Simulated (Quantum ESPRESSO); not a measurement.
Some values are withheld and marked by numbers in brackets.

```
! title: GaN (F-43m): modes at Γ and the response to a field
! method: DFT LDA, scalar-relativistic, plane waves, PseudoDojo norm-conserving pseudopotentials
! program: Quantum ESPRESSO 7.5
! settings of one run: cutoff 92 Ry, 12×12×12 k-mesh, fixed occupations, response threshold 1.00e-18, field response on, q point (0, 0, 0)
! notes: These are harmonic frequencies at zero temperature: anharmonic shifts and linewidths and thermal expansion are left out. The structure comes from a database and need not be the phase that is stable at ambient conditions.
! space group after relaxation: F-43m
! volume per atom: 11.0 Å³
! gap on the k-mesh: 2.01 eV
! highest optical zone-centre mode (no LO-TO term): 553.9 cm⁻¹
! highest mode moved by the LO-TO term: [1]
! mean high-frequency dielectric constant: 5.76
! largest Born charge in size (third of the trace): 2.65 e
! mean static dielectric constant: 10.1
! imaginary optical modes at the zone centre (no q mesh in this session): none
CELL_PARAMETERS angstrom
-2.22641 0.00000 2.22641
0.00000 2.22641 2.22641
-2.22641 2.22641 0.00000
ATOMIC_POSITIONS crystal
Ga 0.00000 0.00000 0.00000
N 0.75000 0.75000 0.75000
```

**Question.** What are the withheld values?

[1] highest mode moved by the LO-TO term (GaN): 734.1 cm⁻¹. Along the directions run, the highest mode that the macroscopic field moves lies at 734 cm⁻¹.

Wall times in the study that this comes from, which may hold more runs than are used here (LDA, GaN, 2 atoms), on shared hosts:

| program | run | k-mesh | cutoff | hardware | runs | wall time |
| --- | --- | --- | --- | --- | --- | --- |
| Quantum ESPRESSO's pw.x | SCF | 8×8×8 | 92 Ry | 4 MPI ranks of Intel Xeon Platinum 8375C at 2.90GHz (Ice Lake) | 1 | 3.9 s |
| Quantum ESPRESSO's pw.x | cell relaxation | 10×10×10 | 110 Ry | 4 MPI ranks of Intel Xeon Platinum 8375C at 2.90GHz (Ice Lake) | 1 | 35 s |
| Quantum ESPRESSO's pw.x | SCF | 12×12×12 | 92 Ry | 4 MPI ranks of Intel Xeon Platinum 8375C at 2.90GHz (Ice Lake) | 10 | 8.4 to 24 s each |
| Quantum ESPRESSO's ph.x | phonons by linear response | 12×12×12 | 92 Ry | 4 MPI ranks of Intel Xeon Platinum 8375C at 2.90GHz (Ice Lake) | 10 | 2.2 to 4.8 min each |
| Quantum ESPRESSO's dynmat.x | zone-centre modes, IR and Raman | 12×12×12 | 92 Ry | 1 thread of Intel Xeon Platinum 8375C at 2.90GHz (Ice Lake) | 3 | 0.56 to 0.57 s each |
| Quantum ESPRESSO's dynmat.x | zone-centre modes, IR and Raman (altered settings) | 12×12×12 | 92 Ry | 1 thread of Intel Xeon Platinum 8375C at 2.90GHz (Ice Lake) | 1 | 0.57 s |

Each time is that of one step. Some steps read the files of earlier runs, which need not all be listed here.

[Host names and launcher messages were left out of these logs when they were recorded.]

[Logs are printed without paths, hosts, clocks, repeated set-up lines and the standing remarks that a program may print on its own settings, such as how far it seeks lower states.]

[Hosts, paths, dates, database ids (printed as entryN), source tags and the programs' standing remarks are cut or masked in the printed files.]
